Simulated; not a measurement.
## Ca_Mg in MgF2 (P4_2/mnm), charge 0

Wanted: the geometry of Ca_Mg at charge 0 in MgF2 (P4_2/mnm), and the states that it brings. We take a cell of 72 host atoms with 1 Mg taken out and 1 Ca put in.

Calculated with an electronic-structure code; plane-wave PAW DFT, PBEsol; relaxation and single points of a defect supercell.

## (1) Starting point

The cell holds 72 atoms: 23 Mg, 48 F and 1 Ca. Cell: a = 9.279 Å, b = 9.279 Å, c = 9.191 Å, α = 90.0°, β = 90.0°, γ = 90.0°. It derives from MgF2 (space group P4_2/mnm). Nearest the centre at fractional (0.500, 0.500, 0.667): Ca68 at 0.00 Å, F15 at 1.99 Å, F71 at 1.99 Å, F28 at 2.00 Å, F54 at 2.00 Å, F34 at 2.00 Å, F48 at 2.00 Å, Mg62 at 3.06 Å.

Structure file:

```xyz
72
Lattice="9.2787 0.0000 0.0000 0.0000 9.2787 0.0000 0.0000 0.0000 9.1909" Properties=species:S:1:pos:R:3 pbc="T T T"
Mg    2.3197    2.3197    1.5318
Mg    0.0000    0.0000    0.0000
F     3.2315    3.2315    0.0000
F     3.7276    0.9118    1.5318
F     1.4079    1.4079    0.0000
F     0.9118    3.7276    1.5318
Mg    2.3197    2.3197    4.5955
Mg    0.0000    0.0000    3.0636
F     3.2315    3.2315    3.0636
F     3.7276    0.9118    4.5955
F     1.4079    1.4079    3.0636
F     0.9118    3.7276    4.5955
Mg    2.3197    2.3197    7.6591
Mg    0.0000    0.0000    6.1273
F     3.2315    3.2315    6.1273
F     3.7276    0.9118    7.6591
F     1.4079    1.4079    6.1273
F     0.9118    3.7276    7.6591
Mg    2.3197    6.9591    1.5318
Mg    0.0000    4.6394    0.0000
F     3.2315    7.8709    0.0000
F     3.7276    5.5512    1.5318
F     1.4079    6.0472    0.0000
F     0.9118    8.3669    1.5318
Mg    2.3197    6.9591    4.5955
Mg    0.0000    4.6394    3.0636
F     3.2315    7.8709    3.0636
F     3.7276    5.5512    4.5955
F     1.4079    6.0472    3.0636
F     0.9118    8.3669    4.5955
Mg    2.3197    6.9591    7.6591
Mg    0.0000    4.6394    6.1273
F     3.2315    7.8709    6.1273
F     3.7276    5.5512    7.6591
F     1.4079    6.0472    6.1273
F     0.9118    8.3669    7.6591
Mg    6.9591    2.3197    1.5318
Mg    4.6394    0.0000    0.0000
F     7.8709    3.2315    0.0000
F     8.3669    0.9118    1.5318
F     6.0472    1.4079    0.0000
F     5.5512    3.7276    1.5318
Mg    6.9591    2.3197    4.5955
Mg    4.6394    0.0000    3.0636
F     7.8709    3.2315    3.0636
F     8.3669    0.9118    4.5955
F     6.0472    1.4079    3.0636
F     5.5512    3.7276    4.5955
Mg    6.9591    2.3197    7.6591
Mg    4.6394    0.0000    6.1273
F     7.8709    3.2315    6.1273
F     8.3669    0.9118    7.6591
F     6.0472    1.4079    6.1273
F     5.5512    3.7276    7.6591
Mg    6.9591    6.9591    1.5318
Mg    4.6394    4.6394    0.0000
F     7.8709    7.8709    0.0000
F     8.3669    5.5512    1.5318
F     6.0472    6.0472    0.0000
F     5.5512    8.3669    1.5318
Mg    6.9591    6.9591    4.5955
Mg    4.6394    4.6394    3.0636
F     7.8709    7.8709    3.0636
F     8.3669    5.5512    4.5955
F     6.0472    6.0472    3.0636
F     5.5512    8.3669    4.5955
Mg    6.9591    6.9591    7.6591
Ca    4.6394    4.6394    6.1273
F     7.8709    7.8709    6.1273
F     8.3669    5.5512    7.6591
F     6.0472    6.0472    6.1273
F     5.5512    8.3669    7.6591
```

The host's dielectric constants go in as inputs: (2.03, 2.03, 2.06) for the electrons alone, (5.73, 5.73, 4.84) with the ions, from a response run on this crystal (DFPT, PBEsol) at that run's own cell.

The cell's shortest repeat is 9.2 Å.

## (2) Relaxation, PBEsol

Random displacements of about 0.05 Å break the site symmetry at the start, so that the relaxation can reach a distorted minimum if there is one. Forces are taken at one point at (¼, ¼, ¼).

Input file q0.relax/input.yaml:

```yaml
crystal:
  lattice:
    - [4.63936861, 0.0, 0.0]
    - [0.0, 4.63936861, 0.0]
    - [0.0, 0.0, 3.06364118]
  atoms:
    - { symbol: Mg, position: [0.5, 0.5, 0.5] }
    - { symbol: Mg, position: [0.0, 0.0, 0.0] }
    - { symbol: F, position: [0.69653738, 0.69653738, 0.0] }
    - { symbol: F, position: [0.80346262, 0.19653738, 0.5] }
    - { symbol: F, position: [0.30346262, 0.30346262, 0.0] }
    - { symbol: F, position: [0.19653738, 0.80346262, 0.5] }
  supercell: [2, 2, 3]
  defects: [{ substitution: { at: 67, symbol: Ca } }]
basis:
  ecutwfc: 420
  xc_grid: 2
hamiltonian:
  xc: pbesol
  pseudopotentials: { kind: paw, paw: { folder: soft_1 }, xc_functional: pbe }
kpoints:
  mp_grid: { grid: [1, 1, 1], shift: [0.25, 0.25, 0.25] }
scf:
  occupations: { method: fixed }
  max_iter: 60
output:
  forces: true
  charged_corrections: { epsilon: [2.03, 2.03, 2.06], static_epsilon: [5.73, 5.73, 4.84] }
relax:
  f_tol: 0.02
  max_steps: 80
  random_displacement: { amplitude: 0.05, seed: 7695 }
checkpoint:
  write: "../q0.relax.run"
  compress: false
  write_wavefunctions: true
  write_every: 100000
```

Started as:

```console
> dft run input.yaml --threads 4 --pin off --max-ram 7536MiB --backend cpu --events-out ev --progress --plain --runs-dir out
```

Numbers of over 12 decimals in the logs are rounded to 6 here.

What it wrote:

```text
[... repeated set-up lines and file paths are left out, and long positions are rounded to six places ...]
Engine: dft, aarch64-unknown-linux-gnu
Pseudopotentials: kind: paw
Pseudopotential: Mg, paw, valence charge 10, recommended cutoff 420 eV (normal), soft_1/Mg.paw
Pseudopotential: F, paw, valence charge 7, recommended cutoff 420 eV (normal), soft_1/F.paw
Pseudopotential: Ca, paw, valence charge 10, recommended cutoff 420 eV (normal), soft_1/Ca.paw
Functional definition: PBEsol
  exchange = pbesol_x
  correlation = pbesol_c
Crystal: 72 atoms, lattice volume = 791.292 Å³
Basis set: ecut = 420 eV, 15483 PW (Γ), exchange–correlation on 128×128×128 points (8 copies of the dense FFT grid, shifted against one another)
Bands: 360, of which v1, the nominal top of the filled ones, is band 288 counted from 1 (287 counted from 0)
Symmetry: 1 space group operations
k-points: 1
Non-local potential: Mg, projectors of the file, l = 0: 3, l = 1: 2, l = 2: 1
Non-local potential: F, projectors of the file, l = 0: 2, l = 1: 2, l = 2: 1
Non-local potential: Ca, projectors of the file, l = 0: 3, l = 1: 2, l = 2: 2
PAW form: soft (Blöchl's): semilocal exchange-correlation on the pseudo side does not see the compensation charge
PAW frozen core: Mg, regenerated for the run's functional, and the local potential with it (the file was generated under x = pbe(κ = 0.804, μ = 0.219515), c = pbe(β = 0.066725))
PAW frozen core: F, regenerated for the run's functional, and the local potential with it (the file was generated under x = pbe(κ = 0.804, μ = 0.219515), c = pbe(β = 0.066725))
PAW frozen core: Ca, regenerated for the run's functional, and the local potential with it (the file was generated under x = pbe(κ = 0.804, μ = 0.219515), c = pbe(β = 0.066725))
PAW one-centre angular grid: Mg, 110 points (default); XC on 64 Gauss nodes
PAW one-centre angular grid: F, 110 points (default); XC on 64 Gauss nodes
PAW one-centre angular grid: Ca, 110 points (default); XC on 64 Gauss nodes
Initial density: superposition of atomic densities (chi_scale 0.1, normalization cell, long waves kept (reshape's long-wave potential 0.17 eV rms))
Initial wavefunctions: pseudopotential atomic-orbital guess
Functional: x = pbesol(κ = 0.804, μ = 0.123457), c = pbesol(β = 0.046)
SCF iter   1: F=—  HF=-84340.319845 eV  |F-HF|=—  |Δ(HF+E_count)|=         —  Δρ=1.19e-1  dr2=8.43e1  ethr=3.10e-3  ⟨swp⟩=8.0  Hψ=1080  notcnv=0  defer=69
preconditioner: auto → Resta (q_TF=auto, 2.588 Å⁻¹)  ε∞=3.0  [insulator: Δε(μ)=3.777 eV  Ē_g=18.607 eV  n_scr=250 (ndim 8)  ℏωp=26.1 eV  f_vac=0.003  ε∞_Penn≈3.0]
SCF iter   2: F=—  HF=-84314.926939 eV  |F-HF|=—  |Δ(HF+E_count)|=    2.54e1  Δρ=4.82e-2  dr2=1.65e1  ethr=3.10e-3  ⟨swp⟩=4.0  Hψ=660  notcnv=0  defer=68
SCF iter   3: F=—  HF=-84311.632083 eV  |F-HF|=—  |Δ(HF+E_count)|=    3.29e0  Δρ=1.92e-2  dr2=3.19e0  ethr=2.87e-3  ⟨swp⟩=3.0  Hψ=653  notcnv=0  defer=69
SCF iter   4: F=—  HF=-84310.890065 eV  |F-HF|=—  |Δ(HF+E_count)|=   7.42e-1  Δρ=4.49e-3  dr2=1.99e-1  ethr=5.54e-4  ⟨swp⟩=3.0  Hψ=496  notcnv=0  defer=69
SCF iter   5: F=—  HF=-84310.890379 eV  |F-HF|=—  |Δ(HF+E_count)|=   3.14e-4  Δρ=2.04e-3  dr2=2.08e-2  ethr=3.45e-5  ⟨swp⟩=3.0  Hψ=491  notcnv=0  defer=70
SCF iter   6: F=—  HF=-84310.898635 eV  |F-HF|=—  |Δ(HF+E_count)|=   8.26e-3  Δρ=1.00e-3  dr2=4.67e-3  ethr=3.61e-6  ⟨swp⟩=2.0  Hψ=489  notcnv=0  defer=70
SCF iter   7: F=—  HF=-84310.901695 eV  |F-HF|=—  |Δ(HF+E_count)|=   3.06e-3  Δρ=1.53e-4  dr2=1.20e-4  ethr=8.12e-7  ⟨swp⟩=2.0  Hψ=582  notcnv=0  defer=70
SCF iter   8: F=—  HF=-84310.901900 eV  |F-HF|=—  |Δ(HF+E_count)|=   2.05e-4  Δρ=5.84e-5  dr2=1.62e-5  ethr=2.08e-8  ⟨swp⟩=2.0  Hψ=491  notcnv=0  defer=70
SCF iter   9: F=-84310.901905 eV  HF=-84310.901905 eV  |F-HF|=6.55e-7  |Δ(HF+E_count)|=   5.10e-6  Δρ=2.38e-5  dr2=2.69e-6  ethr=1.74e-9  ⟨swp⟩=4.0  Hψ=1131  notcnv=0
SCF 1 converged in 9 iterations: F = -84310.901905 eV  dr2 = 2.69e-6
  greatest PAW one-centre occupation: 1.000 electrons in one spin orbital (limit 2), on the Mg atom at site 54 (counted from 0), in its partial waves of l = 0
relax step   1: F+E_penalty+E_count = -84310.90190459 eV  Δ(F+E_penalty+E_count) = +0.000e0 eV  max|allowed force component| = 2.404e0 eV/Å  Δτ_max = 0.0000 Å  (9 SCF iters, dr2 threshold 1.00e-5 eV, accepted)
[... the SCF cycles and remarks between the steps are left out from here to the last step ...]
relax step   2: F+E_penalty+E_count = -84312.44750909 eV  Δ(F+E_penalty+E_count) = -1.546e0 eV  max|allowed force component| = 9.449e-1 eV/Å  Δτ_max = 0.1200 Å  (5 SCF iters, dr2 threshold 1.00e-4 eV, accepted)
relax step   3: F+E_penalty+E_count = -84313.05788097 eV  Δ(F+E_penalty+E_count) = -6.104e-1 eV  max|allowed force component| = 1.063e-1 eV/Å  Δτ_max = 0.1043 Å  (5 SCF iters, dr2 threshold 5.58e-5 eV, accepted)
relax step   4: F+E_penalty+E_count = -84313.06456002 eV  Δ(F+E_penalty+E_count) = -6.679e-3 eV  max|allowed force component| = 6.727e-3 eV/Å  Δτ_max = 0.0137 Å  (6 SCF iters, dr2 threshold 7.07e-7 eV, accepted)
iter 1 solved again at ethr=2.57e-11 eV; its pass at ethr=3.10e-3 eV (dr2=1.48e-7 eV) is discarded
SCF iter   1: F=—  HF=-84313.064480 eV  |F-HF|=—  |Δ(HF+E_count)|=         —  Δρ=5.31e-6  dr2=1.49e-7  ethr=2.57e-11  ⟨swp⟩=1.0  Hψ=874  notcnv=0  defer=68
SCF iter   2: F=-84313.064560 eV  HF=-84313.064560 eV  |F-HF|=8.18e-9  |Δ(HF+E_count)|=   8.04e-5  Δρ=2.37e-6  dr2=4.30e-8  ethr=1.74e-11  ⟨swp⟩=3.0  Hψ=1235  notcnv=0
SCF 5 converged in 2 iterations: F = -84313.064560 eV  dr2 = 4.30e-8
relax step   5: F+E_penalty+E_count = -84313.06456006 eV  Δ(F+E_penalty+E_count) = -3.236e-8 eV  max|allowed force component| = 6.736e-3 eV/Å  Δτ_max = 0.0000 Å  (2 SCF iters, accepted)
NSCF: frozen V_eff on 1 k-points
the band table was solved once a step of the walk had ended and its energy, with any forces and stress, was formed, with the checks that follow a solve (1514 applications of the Hamiltonian). They found nothing against the state; [...]
SCF converged after 2 iterations
Free energy (F): -84313.064560 eV
Harris-Foulkes:  -84313.064560 eV  (|F-HF|=8.18e-9)
Internal energy: -84313.064560 eV  (E = F + TS)
E sigma→0 (E₀):  -84313.064560 eV
Fermi energy:    2.249373 eV
--- Per-component energies (eV) ---
  E_band       = -9614.686027
  E_kinetic    = 11441.068001
  E_local      = -65428.906186  (includes V_loc(G=0)·N_el)
  E_nonlocal   = 8785.521357
  E_hartree    = 22909.995623
  E_xc         = -4411.321429
  E_vxc        = -5692.440305  (∫ρ·V_xc dr)
  E_paw        = -17028.218856  (= ΣΔE_a)
  E_vpaw       = -4539.949773  (= ΣTr[D̂ρ^β])
  E_aug_tail   = 0.029329  (compensation charges beyond the density's cutoff)
  E_ewald      = -40584.742274
  E_core_change = 3.509876  (= ΣΔE_core)
  E_smearing   = -0.000000  (= −TS)
  E_closure    = 0.000000  (closes the sum)
  Σ components = -84313.064560   (vs F -84313.064560, Δ=0.00e0)
--- Forces (eV/Å), atoms counted from 1 ---
  atom   1  Mg    -0.00316834    -0.00320181     0.00056585
  atom   2  Mg    -0.00013766    -0.00097019    -0.00031390
  [... 12 atoms left out ...]
  atom  15  F      0.00248117     0.00081124     0.00016200
  [... 12 atoms left out ...]
  atom  28  F      0.00050659    -0.00272530     0.00030121
  [... 5 atoms left out ...]
  atom  34  F      0.00236246    -0.00091849     0.00003514
  atom  35  F      0.00144799     0.00023099     0.00090328
  [... 12 atoms left out ...]
  atom  48  F     -0.00144353     0.00231463     0.00100751
  [... 5 atoms left out ...]
  atom  54  F     -0.00101448     0.00193338    -0.00217787
  [... 1 atom left out ...]
  atom  56  Mg    -0.00095636    -0.00164885     0.00263541
  [... 5 atoms left out ...]
  atom  62  Mg     0.00090036    -0.00142385    -0.00261099
  [... 5 atoms left out ...]
  atom  68  Ca    -0.00126867     0.00073588     0.00029487
  [... 2 atoms left out ...]
  atom  71  F     -0.00110400    -0.00168262    -0.00047694
  [... 1 atom left out ...]
  max |Σ_I F_I| component: 7.92e-5 eV/Å
--- Band table (eV) ---
  k-point 0: bands = ["-68.1450", "-68.1438", "-68.0793", "-68.0781", [... 352 left out ...] "17.8876", "17.9016", "17.9141", "17.9329"]
--- Relaxed structure (5 steps of the walk, 5 accepted, 0 SCFs on fresh bases) ---
  F+E_penalty+E_count = -84313.06456006 eV   max|allowed force component| = 6.736e-3 eV/Å
  atoms:
    - { symbol: Mg, position: [0.249958, 0.250663, 0.166316] }
    - { symbol: Mg, position: [-0.000622, 7.078406964381293e-5, 0.000884] }
    [... 12 atoms left out ...]
    - { symbol: F, position: [0.335405, 0.336222, 0.666301] }
    [... 12 atoms left out ...]
    - { symbol: F, position: [0.395291, 0.604259, 0.480318] }
    [... 5 atoms left out ...]
    - { symbol: F, position: [0.395180, 0.604150, 0.852322] }
    - { symbol: F, position: [0.154515, 0.649850, 0.666304] }
    [... 12 atoms left out ...]
    - { symbol: F, position: [0.603493, 0.395788, 0.480214] }
    [... 5 atoms left out ...]
    - { symbol: F, position: [0.603545, 0.395842, 0.852454] }
    [... 1 atom left out ...]
    - { symbol: Mg, position: [0.499374, 0.500093, 0.005361] }
    [... 5 atoms left out ...]
    - { symbol: Mg, position: [0.499329, 0.500046, 0.327290] }
    [... 5 atoms left out ...]
    - { symbol: Ca, position: [0.499454, 0.499936, 0.666322] }
    [... 2 atoms left out ...]
    - { symbol: F, position: [0.663197, 0.663954, 0.666340] }
    [... 1 atom left out ...]
```

Elapsed: 75 s, on 4 threads of Arm Neoverse V1, shared host; peak memory 1.8 GiB; 4.7 min of CPU time.

Step by step:

| step | energy less that of the first step (eV) | largest force component (eV/Å) |
| --- | --- | --- |
| 1 | 0.0000 | 2.4042 |
| 2 | -1.5456 | 0.9449 |
| 3 | -2.1560 | 0.1063 |
| 4 | -2.1627 | 0.0067 |
| 5 | -2.1627 | 0.0067 |

The atoms that moved most (Å, from the sites as typed, ahead of the random displacement, the mean shift of all atoms taken out):

| atom | dx | dy | dz | length |
| --- | --- | --- | --- | --- |
| F54 | 0.055 | -0.055 | 0.179 | 0.195 |
| F48 | 0.054 | -0.056 | -0.179 | 0.195 |
| F28 | -0.054 | 0.055 | -0.178 | 0.194 |
| F34 | -0.055 | 0.054 | 0.178 | 0.194 |
| F15 | -0.113 | -0.112 | 0.000 | 0.160 |
| F71 | 0.112 | 0.113 | 0.000 | 0.159 |
| Mg7 | -0.046 | -0.046 | -0.018 | 0.067 |
| Mg67 | 0.045 | 0.046 | 0.018 | 0.067 |

The largest force component ends at 0.0067 eV/Å, within the tolerance of 0.02 eV/Å. The energy fell by 2.16 eV, counted from the randomly displaced start.

Neighbours of Ca68 at the end:

| atom | distance (Å) |
| --- | --- |
| F71 | 2.150 |
| F15 | 2.150 |
| F48 | 2.189 |
| F54 | 2.189 |
| F34 | 2.189 |
| F28 | 2.189 |
| Mg62 | 3.116 |
| Mg56 | 3.116 |

(Part 1 of 2 ends here.)

[Logs are printed without paths, hosts, clocks, repeated set-up lines and the standing remarks that a program may print on its own settings, such as how far it seeks lower states.]

[Hosts, paths, dates, database ids (printed as entryN), source tags and the programs' standing remarks are cut or masked in the printed files.]

[A defect's name tells the site on which it was built; relaxed atoms can leave that site.]

[For some hosts the program warned that the k-mesh of the response run may be too coarse for force constants and the static dielectric constant; such warnings are not shown here.]
